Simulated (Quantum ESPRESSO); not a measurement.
## PbS (Galena): electronic free energy of the static lattice less the lowest against volume, fitted and tested on a withheld row

The database entry behind the starting cell differs from later determinations by our own check (about 0.1 % short), so it need not match the best structure at ambient conditions.

System: PbS (Galena), 1 Pb and 1 S in the cell, space group Fm-3m. From the study “PbS (Galena): phonon deformation potentials, worked out”.

Method: DFT LDA, scalar-relativistic, plane waves, PseudoDojo norm-conserving pseudopotentials (Quantum ESPRESSO 7.5). Settings shared by all rows: cutoff 62 Ry, 12×12×12 k-mesh, Gaussian occupations, smearing width 0.002 Ry, SCF threshold 1.00e-12 Ry.

Each row is one run; the cell is scaled evenly and the fractional positions agree within 0.0002.

The table, with one value held back (times on 4 MPI ranks of Arm Neoverse V2, shared host):

| volume (Å³/atom) | electronic free energy of the static lattice less the lowest (meV/atom) | time |
| --- | --- | --- |
| 23.478 | 20.04 | 13 s |
| 24.228 | 4.75 | 13 s |
| 24.977 | 0.00 | 11 s |
| 25.726 | ? | 12 s |
| 26.476 | 16.42 | 13 s |

**Question.** Choose a law, fit it, and give the withheld electronic free energy of the static lattice less the lowest (volume = 25.726 Å³/atom).

**Law.** Energy against volume follows the Birch–Murnaghan form, which is a polynomial in the Eulerian strain: second order (which fixes B′ at 4), a parabola in t = (V/24.977)^(−2/3) − 1. In symbols, E = c0 + c1 t + c2 t², with electronic free energy of the static lattice less the lowest in meV/atom.

**Fit.** Least squares on 4 rows gives c0 = 0.0017768, c1 = -0.21743 and c2 = 11298.3.

| volume (Å³/atom) | t | computed | fit | computed − fit |
| --- | --- | --- | --- | --- |
| 23.478 | 0.042124 | 20.04 | 20.041 | -0.001 |
| 24.228 | 0.020505 | 4.75 | 4.748 | 0.002 |
| 24.977 | 0 | 0.00 | 0.002 | -0.002 |
| 26.476 | -0.03811 | 16.42 | 16.420 | 0.000 |

The slope vanishes at t = 9.62e-6, so the minimum lies at V = 24.977 × (1 + t)^(−3/2) = 24.98 Å³/atom. There B = V d²E/dV² = (4/9)(1 + t)² (d²E/dt²) / V = 64.4 GPa.

**Prediction.** At volume = 25.726 Å³/atom, t = -0.019505, so the law predicts 4.304 meV/atom. The computed value is 4.30 meV/atom, within one unit of its last digit of the prediction. The row lies between fitted rows, so this is an interpolation.

[Hosts, paths, dates, database ids (printed as entryN), source tags and the programs' standing remarks are cut or masked in the printed files.]
